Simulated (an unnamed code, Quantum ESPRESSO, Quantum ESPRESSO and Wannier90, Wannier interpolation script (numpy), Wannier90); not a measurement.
# CaPd: intrinsic spin Hall effect

Wanted: a Wannier model of CaPd with spin–orbit coupling and its spin Hall conductivity.

Program: Quantum ESPRESSO and Wannier90. Level of theory: PBEsol, plane waves, spinors with spin–orbit coupling; Wannier interpolation. Results are calculated unless marked as measured.

In doubt: a PseudoDojo file used here is known to give poor structures and forces, which bears on pressures, cells, forces and phonons.

**1. Set-up**

It takes space group Pm-3m (No. 221, cubic). The conventional cell has a = 3.506 Å, b = 3.506 Å, c = 3.506 Å, α = 90.00°, β = 90.00°, γ = 90.00°. Nearest to Ca lie 8 Pd at 3.04 Å. Nearest to Pd lie 8 Ca at 3.04 Å. Farther neighbours are not listed.

The cell is taken from the Materials Project. The cell comes from a database of computed structures and need not be a phase that has been made.

**2. SCF on spinors**

Without spin–orbit coupling the spin Hall conductivity of a non-magnetic crystal vanishes, so the run uses two-component states. It also sets the energy scale for the windows of the Wannier step.

scf.in

```
&control
  calculation = 'scf', prefix = 'w', outdir = './tmp', pseudo_dir = './pseudo'
/
&system
  ibrav = 0, nat = 2, ntyp = 2
  ecutwfc = 70
  occupations = 'smearing', smearing = 'fd', degauss = 0.003675
  nbnd = 55
  noncolin = .true., lspinorb = .true.
/
&electrons
  conv_thr = 1e-09, mixing_beta = 0.4, mixing_mode = 'TF', electron_maxstep = 100
/
CELL_PARAMETERS angstrom
 3.50568548 0.00000000 0.00000000
 0.00000000 3.50568548 0.00000000
 0.00000000 0.00000000 3.50568548
ATOMIC_SPECIES
 Ca 1.0 Ca.upf
 Pd 1.0 Pd.upf
ATOMIC_POSITIONS crystal
 Ca 0.00000000 0.00000000 0.00000000
 Pd 0.50000000 0.50000000 0.50000000
K_POINTS automatic
 4 4 4 0 0 0
```

On the command line:

```sh
$ OMP_NUM_THREADS=1 mpirun -n 2 pw.x -nk 2 -in scf.in > scf.out
```

The log of the run:

```text
[excerpt: banner, timings and solver notes left out]
Program PWSCF v.7.5 starts
     bravais-lattice index     =            0
     lattice parameter (alat)  =       6.6248  a.u.
     unit-cell volume          =     290.7471 (a.u.)^3
     number of atoms/cell      =            2
     number of atomic types    =            2
     number of electrons       =        28.00
     number of Kohn-Sham states=           55
     kinetic-energy cutoff     =      70.0000  Ry
     charge density cutoff     =     280.0000  Ry
     scf convergence threshold =      1.0E-09
     mixing beta               =       0.4000
     number of iterations used =            8  TF        mixing
     Exchange-correlation= PBESOL
                           (   1   4  10   8   0   0   0)
     Non magnetic calculation with spin-orbit
     celldm(1)=   6.624785  celldm(2)=   0.000000  celldm(3)=   0.000000
     celldm(4)=   0.000000  celldm(5)=   0.000000  celldm(6)=   0.000000
     crystal axes: (cart. coord. in units of alat)
               a(1) = (   1.000000   0.000000   0.000000 )
               a(2) = (   0.000000   1.000000   0.000000 )
               a(3) = (   0.000000   0.000000   1.000000 )
     reciprocal axes: (cart. coord. in units 2 pi/alat)
               b(1) = (  1.000000  0.000000  0.000000 )
               b(2) = (  0.000000  1.000000  0.000000 )
               b(3) = (  0.000000  0.000000  1.000000 )
     PseudoPot. # 1 for Ca read from file:
     ./pseudo/Ca.upf
     Pseudo is Norm-conserving + core correction, Zval = 10.0
     Generated using ONCVPSP code by D. R. Hamann
     PseudoPot. # 2 for Pd read from file:
     ./pseudo/Pd.upf
     Pseudo is Norm-conserving + core correction, Zval = 18.0
     Generated using ONCVPSP code by D. R. Hamann
     atomic species   valence    mass     pseudopotential
     Ca               10.00     1.00000     Ca( 1.00)
     Pd               18.00     1.00000     Pd( 1.00)
     48 Sym. Ops., with inversion, found
   Cartesian axes
     site n.     atom                  positions (alat units)
         1        Ca     tau(   1) = (   0.0000000   0.0000000   0.0000000  )
         2        Pd     tau(   2) = (   0.5000000   0.5000000   0.5000000  )
     number of k points=    10  Fermi-Dirac smearing, width (Ry)=  0.0037
                       cart. coord. in units 2pi/alat
        k(    1) = (   0.0000000   0.0000000   0.0000000), wk =   0.0156250
        k(    2) = (   0.0000000   0.0000000   0.2500000), wk =   0.0937500
[... cut ...]
   -28.5751 -28.5751 -10.0221 -10.0221  -9.6719  -9.6719  -9.5928  -9.5928
     8.7320   8.7320   9.0322   9.0322   9.2590   9.2590   9.4241   9.4241
     9.4926   9.4926  11.3568  11.3568  11.9961  11.9961  14.0288  14.0288
    15.5322  15.5322  16.7593  16.7593  17.0247  17.0247  18.5035  18.5035
    20.2189  20.2189  22.2374  22.2374  22.3483  22.3483  22.8860  22.8860
    25.2973  25.2973  27.6083  27.6083  29.8422  29.8422  30.2225
          k = 0.2500-0.5000-0.5000 (  2888 PWs)   bands (ev):
   -72.0319 -72.0319 -40.9287 -40.9287 -36.4497 -36.4497 -36.4443 -36.4443
   -28.5654 -28.5654 -10.0471 -10.0471  -9.7107  -9.7107  -9.6156  -9.6156
     8.6315   8.6315   8.9187   8.9187   9.1893   9.1893   9.3251   9.3251
    10.4028  10.4028  12.0229  12.0229  12.5150  12.5150  12.6479  12.6479
    16.0614  16.0614  18.0115  18.0115  18.0489  18.0489  18.0782  18.0782
    18.6304  18.6304  20.3859  20.3859  22.5234  22.5234  23.3787  23.3787
    23.4398  23.4398  25.1227  25.1227  31.9708  31.9834  31.9925
          k =-0.5000-0.5000-0.5000 (  2872 PWs)   bands (ev):
   -72.0316 -72.0316 -40.9300 -40.9300 -36.4489 -36.4489 -36.4489 -36.4489
   -28.5553 -28.5553 -10.0702 -10.0702  -9.6999  -9.6999  -9.6999  -9.6999
     8.8598   8.8598   8.8598   8.8598   9.1088   9.1088  10.4209  10.4209
    10.4209  10.4209  12.0001  12.0001  12.2047  12.2047  12.2047  12.2047
    16.3023  16.3023  18.1235  18.1235  18.1235  18.1235  19.5285  19.5285
    19.5285  19.5285  19.5583  19.5583  21.8864  21.8864  22.0618  22.0618
    22.0618  22.0618  22.3339  22.3339  36.3739  36.3740  36.3740
     the Fermi energy is    11.5529 ev
!    total energy              =    -347.05328899 Ry
     estimated scf accuracy    <          9.2E-10 Ry
     smearing contrib. (-TS)   =      -0.00126005 Ry
     internal energy E=F+TS    =    -347.05202894 Ry
     The total energy is F=E-TS. E is the sum of the following terms:
     one-electron contribution =    -153.89918685 Ry
     hartree contribution      =      87.58140874 Ry
     xc contribution           =     -55.56302153 Ry
     ewald contribution        =    -225.17122930 Ry
     convergence has been achieved in  11 iterations
     XML data file, charge density, pseudopotentials, collected wavefunctions
     Called by init_run:
     Called by electrons:
     Called by c_bands:
     Called by *egterg:
     Called by h_psi:
                                        0.00s GPU  (     189 calls)
     General routines
     Parallel routines
=------------------------------------------------------------------------------=
   JOB DONE.
=------------------------------------------------------------------------------=
=------------------------------------------------------------------------------=
   JOB DONE.
=------------------------------------------------------------------------------=
```

It took 22 s on 2 MPI ranks of Arm Neoverse V2, shared host.

Read from the output:

| Item | Value |
| --- | --- |
| Fermi energy | 11.55 eV |

The run, held to time reversal, converged; its Fermi energy lies at 11.55 eV on this program's zero.

**3. Reference path**

A path that lies mostly off the mesh serves as the test of the interpolation.

bands.in

```
&control
  calculation = 'bands', prefix = 'w', outdir = './tmp', pseudo_dir = './pseudo', verbosity = 'low'
/
&system
  ibrav = 0, nat = 2, ntyp = 2
  ecutwfc = 70
  occupations = 'smearing', smearing = 'fd', degauss = 0.003675
  nbnd = 55
  noncolin = .true., lspinorb = .true.
/
&electrons
  conv_thr = 1e-09, mixing_beta = 0.4, mixing_mode = 'TF', electron_maxstep = 100, diago_full_acc = .true.
/
CELL_PARAMETERS angstrom
 3.50568548 0.00000000 0.00000000
 0.00000000 3.50568548 0.00000000
 0.00000000 0.00000000 3.50568548
ATOMIC_SPECIES
 Ca 1.0 Ca.upf
 Pd 1.0 Pd.upf
ATOMIC_POSITIONS crystal
 Ca 0.00000000 0.00000000 0.00000000
 Pd 0.50000000 0.50000000 0.50000000
K_POINTS crystal_b
6
 0.00000000 0.00000000 0.00000000 10
 0.00000000 0.50000000 0.00000000 10
 0.50000000 0.50000000 0.00000000 10
 0.00000000 0.00000000 0.00000000 10
 0.50000000 0.50000000 0.50000000 10
 0.00000000 0.50000000 0.00000000 10
```

On the command line:

```sh
$ OMP_NUM_THREADS=1 mpirun -n 2 pw.x -nk 2 -in bands.in > bands.out
```

The log of the run:

```text
[excerpt: banner, timings and solver notes left out]
[banner, memory and clock lines left out]
     bravais-lattice index     =            0
     lattice parameter (alat)  =       6.6248  a.u.
     unit-cell volume          =     290.7471 (a.u.)^3
     number of atoms/cell      =            2
     number of atomic types    =            2
     number of electrons       =        28.00
     number of Kohn-Sham states=           55
     kinetic-energy cutoff     =      70.0000  Ry
     charge density cutoff     =     280.0000  Ry
     Exchange-correlation= PBESOL
[...]
-72.0326 -72.0326 -40.9247 -40.9247 -36.4467 -36.4467 -36.4355 -36.4355
   -28.5939 -28.5939 -10.0076 -10.0076  -9.6243  -9.6243  -9.4859  -9.4859
     8.4847   8.4847   8.8062   8.8062   9.4427   9.4427   9.6114   9.6114
     9.9882   9.9882  10.0518  10.0518  11.4096  11.4096  13.9465  13.9465
    15.1542  15.1542  15.2242  15.2242  17.1355  17.1355  18.2142  18.2142
    24.3831  24.3831  24.7195  24.7195  25.2132  25.2132  25.5742  25.5742
    25.6257  25.6257  25.7325  25.7325  26.1265  26.1265  27.9514
     XML data file, pseudopotentials, collected wavefunctions
                                        0.00s GPU  (    1030 calls)
                                        0.00s GPU  (    1030 calls)
```

The job ended after 85 s (2 MPI ranks; 2.8 min of CPU time).

**4. States on the Wannier mesh**

This interface needs every point of a uniform mesh, without symmetry, and many empty states for the outer window.

nscf.in

```
&control
  calculation = 'nscf', prefix = 'w', outdir = './tmp', pseudo_dir = './pseudo', verbosity = 'low'
/
&system
  ibrav = 0, nat = 2, ntyp = 2
  ecutwfc = 70
  occupations = 'smearing', smearing = 'fd', degauss = 0.003675
  nbnd = 90
  noncolin = .true., lspinorb = .true.
  nosym = .true., noinv = .true.
/
&electrons
  conv_thr = 1e-09, mixing_beta = 0.4, mixing_mode = 'TF', electron_maxstep = 100, diago_full_acc = .true.
/
CELL_PARAMETERS angstrom
 3.50568548 0.00000000 0.00000000
 0.00000000 3.50568548 0.00000000
 0.00000000 0.00000000 3.50568548
ATOMIC_SPECIES
 Ca 1.0 Ca.upf
 Pd 1.0 Pd.upf
ATOMIC_POSITIONS crystal
 Ca 0.00000000 0.00000000 0.00000000
 Pd 0.50000000 0.50000000 0.50000000
K_POINTS crystal
64
 0.0000000000 0.0000000000 0.0000000000 0.01562500
 0.0000000000 0.0000000000 0.2500000000 0.01562500
 0.0000000000 0.0000000000 0.5000000000 0.01562500
 ... (the rest of the uniform mesh)
```

On the command line:

```sh
$ OMP_NUM_THREADS=1 mpirun -n 2 pw.x -nk 2 -in nscf.in > nscf.out
```

The log of the run:

```text
[excerpt: banner, timings and solver notes left out]
[banner, memory and clock lines left out]
     bravais-lattice index     =            0
     lattice parameter (alat)  =       6.6248  a.u.
     unit-cell volume          =     290.7471 (a.u.)^3
     number of atoms/cell      =            2
     number of atomic types    =            2
     number of electrons       =        28.00
     number of Kohn-Sham states=           90
     kinetic-energy cutoff     =      70.0000  Ry
     charge density cutoff     =     280.0000  Ry
[...]
29.7976  29.7976  34.8125  34.8125  35.3604  35.3604  35.4131  35.4131
    35.9636  35.9636  36.1527  36.1527  36.9893  36.9893  39.1106  39.1106
    41.3438  41.3438  41.3758  41.3758  44.6061  44.6061  44.6838  44.6838
    46.8418  46.8418  46.8813  46.8813  47.4621  47.4621  48.2124  48.2124
    48.4401  48.4401
     the Fermi energy is    11.5529 ev
     (compare with:    11.5529 eV, computed in scf)
     XML data file, pseudopotentials, collected wavefunctions
                                        0.00s GPU  (    1188 calls)
                                        0.00s GPU  (    1188 calls)
```

It took 3.2 min on 2 MPI ranks.

**5. The interface to Wannier90**

Overlaps between neighbouring points give spreads and the position operator; the spin matrices serve the spin current.

pw2wan.in

```
&inputpp
  outdir = './tmp', prefix = 'w', seedname = 'w'
  write_mmn = .true., write_amn = .true., write_spn = .true., spn_formatted = .true.
/
```

On the command line:

```sh
$ OMP_NUM_THREADS=1 mpirun -n 2 pw2wannier90.x -in pw2wan.in > pw2wannier90.out
```

The log of the run:

```text
[excerpt: banner, timings and solver notes left out]
[banner, memory and clock lines left out]
     Reading nscf_save data
     ./tmp/w.save/
     IMPORTANT: XC functional enforced from input :
     Exchange-correlation= PBESOL
                           (   1   4  10   8   0   0   0)
     Any further DFT definition will be discarded
     Please, verify this is what you really want
     Reading collected, re-writing distributed wavefunctions
      Spin CASE ( non-collinear )
  Wannier mode is: standalone
  -----------------
  *** Reading nnkp
  -----------------
[...]
0.000000    0.000000    0.000000  1  1  1    1.000000
[... cut ...]
  *** Compute  A projections
  Number of local k points =       64
  AMN calculated
  ---------------
  *** Compute  M
  ---------------
  Number of local k points =       64
  MMN calculated
  ------------------
  *** Compute  Spin
  ------------------
  Number of local k points =       64
  SPIN calculated
  *** Orbital terms are not computed
  *** SHC terms are not computed
  ----------------
  *** Write bands
  ----------------
  *** Plot info is not printed
  *** Parity info is not printed
  ------------
  *** Stop pp
  ------------
     Internal routines:
     Internal routines:
```

Wall time 41 s (2 MPI ranks).

**6. Wannier90**

The subspace is chosen for smoothness across the zone with the frozen states kept; with no localisation steps the functions are the projections of the trial orbitals on that subspace.

w.win

```
num_wann = 36
num_bands = 74
exclude_bands = 1-16
dis_win_max = 45.61
dis_froz_max = 14.55
dis_num_iter = 100
dis_conv_tol = 1e-7
dis_mix_ratio = 0.8
num_iter = 0
conv_tol = 1e-6
conv_window = 4
num_print_cycles = 50
guiding_centres = true
spinors = true
spn_formatted = true
write_u_matrices = true
begin projections
f=0.000000,0.000000,0.000000:s;p;d
f=0.500000,0.500000,0.500000:s;p;d
end projections
begin unit_cell_cart
ang
 3.50568548 0.00000000 0.00000000
 0.00000000 3.50568548 0.00000000
 0.00000000 0.00000000 3.50568548
end unit_cell_cart
begin atoms_frac
Ca 0.00000000 0.00000000 0.00000000
Pd 0.50000000 0.50000000 0.50000000
end atoms_frac
mp_grid = 4 4 4
begin kpoints
 0.0000000000 0.0000000000 0.0000000000
 0.0000000000 0.0000000000 0.2500000000
 0.0000000000 0.0000000000 0.5000000000
 ... (the rest of the uniform mesh)
end kpoints
```

On the command line:

```sh
$ OMP_NUM_THREADS=1 mpirun -n 2 wannier90.x w > wannier90.out
```

The log of the run:

```text
[excerpt: banners, tables of k-points and intermediate centres left out]
                                    SYSTEM
                                    ------
                              Lattice Vectors (Ang)
                    a_1     3.505685   0.000000   0.000000
                    a_2     0.000000   3.505685   0.000000
                    a_3     0.000000   0.000000   3.505685
                   Unit Cell Volume:      43.08428  (Ang^3)
                        Reciprocal-Space Vectors (Ang^-1)
                    b_1     1.792284   0.000000   0.000000
                    b_2     0.000000   1.792284   0.000000
                    b_3     0.000000   0.000000   1.792284
 *----------------------------------------------------------------------------*
 |   Site       Fractional Coordinate          Cartesian Coordinate (Ang)     |
 +----------------------------------------------------------------------------+
 | ca   1   0.00000   0.00000   0.00000   |    0.00000   0.00000   0.00000    |
 | pd   1   0.50000   0.50000   0.50000   |    1.75284   1.75284   1.75284    |
 *----------------------------------------------------------------------------*
                                ------------
                                K-POINT GRID
                                ------------
             Grid size =  4 x  4 x  4      Total points =   64
 *---------------------------------- MAIN ------------------------------------*
 |  Number of Wannier Functions               :                36             |
 |  Number of Objective Wannier Functions     :                36             |
 |  Number of input Bloch states              :                74             |
[... cut ...]
  WF centre and spread    4  ( -0.000000, -0.000000,  0.000000 )     2.62338054
  WF centre and spread    5  ( -0.000000,  0.000000, -0.000000 )     2.62338165
  WF centre and spread    6  (  0.000000, -0.000000, -0.000000 )     2.62338165
  WF centre and spread    7  (  0.000000, -0.000000, -0.000000 )     2.62338165
  WF centre and spread    8  ( -0.000000,  0.000000, -0.000000 )     2.62338165
  WF centre and spread    9  ( -0.000000, -0.000000,  0.000000 )     1.24981605
  WF centre and spread   10  ( -0.000000, -0.000000,  0.000000 )     1.24981605
  WF centre and spread   11  ( -0.000000,  0.000000,  0.000000 )     0.88803536
  WF centre and spread   12  (  0.000000, -0.000000,  0.000000 )     0.88803537
  WF centre and spread   13  (  0.000000, -0.000000,  0.000000 )     0.88803536
  WF centre and spread   14  ( -0.000000,  0.000000, -0.000000 )     0.88803536
  WF centre and spread   15  (  0.000000, -0.000000, -0.000000 )     1.24981609
  WF centre and spread   16  (  0.000000,  0.000000, -0.000000 )     1.24981609
  WF centre and spread   17  (  0.000000, -0.000000, -0.000000 )     0.88803535
  WF centre and spread   18  (  0.000000,  0.000000, -0.000000 )     0.88803535
  WF centre and spread   19  (  1.752843,  1.752843,  1.752843 )     2.07831820
  WF centre and spread   20  (  1.752843,  1.752843,  1.752843 )     2.07831820
  WF centre and spread   21  (  1.752843,  1.752843,  1.752843 )     2.13606236
  WF centre and spread   22  (  1.752843,  1.752843,  1.752843 )     2.13606236
  WF centre and spread   23  (  1.752843,  1.752843,  1.752843 )     2.13606270
  WF centre and spread   24  (  1.752843,  1.752843,  1.752843 )     2.13606270
  WF centre and spread   25  (  1.752843,  1.752843,  1.752843 )     2.13606270
  WF centre and spread   26  (  1.752843,  1.752843,  1.752843 )     2.13606270
  WF centre and spread   27  (  1.752843,  1.752843,  1.752843 )     0.76747567
  WF centre and spread   28  (  1.752843,  1.752843,  1.752843 )     0.76747567
  WF centre and spread   29  (  1.752843,  1.752843,  1.752843 )     0.77822137
  WF centre and spread   30  (  1.752843,  1.752843,  1.752843 )     0.77822137
  WF centre and spread   31  (  1.752843,  1.752843,  1.752843 )     0.77822137
  WF centre and spread   32  (  1.752843,  1.752843,  1.752843 )     0.77822137
  WF centre and spread   33  (  1.752843,  1.752843,  1.752843 )     0.76747567
  WF centre and spread   34  (  1.752843,  1.752843,  1.752843 )     0.76747567
  WF centre and spread   35  (  1.752843,  1.752843,  1.752843 )     0.77822139
  WF centre and spread   36  (  1.752843,  1.752843,  1.752843 )     0.77822139
  Sum of centres and spreads ( 31.551169, 31.551169, 31.551169 )    55.82122986
         Spreads (Ang^2)       Omega I      =    32.781015232
        ================       Omega D      =     0.000065173
                               Omega OD     =    23.040149458
    Final Spread (Ang^2)       Omega Total  =    55.821229862
 Writing checkpoint file w.chk... done
 *---------------------------------------------------------------------------*
 |                               PLOTTING                                    |
 *---------------------------------------------------------------------------*
 *===========================================================================*
 *===========================================================================*
 All done: wannier90 exiting
```

Numbers from this step:

```
gauge-invariant spread : 32.78 Å²
diagonal spread        : 6.52e-5 Å²
off-diagonal spread    : 23.04 Å²
total spread           : 55.82 Å²
```

[end of part 1 of 2]

[Logs and program files are shortened in this print: banners, set-up blocks, solver, clock and traceback lines can be left out without a mark of their own.]

[Logs are printed without paths, hosts, clocks, repeated set-up lines and the standing remarks that a program may print on its own settings, such as how far it seeks lower states.]

[Hosts, paths, dates, database ids (printed as entryN), source tags and the programs' standing remarks are cut or masked in the printed files.]

[Where a cell is said to come from a database of computed structures, the database is the Materials Project.]

[Lattice constants of own cells that a recipe calls measured were typed without a cited source.]
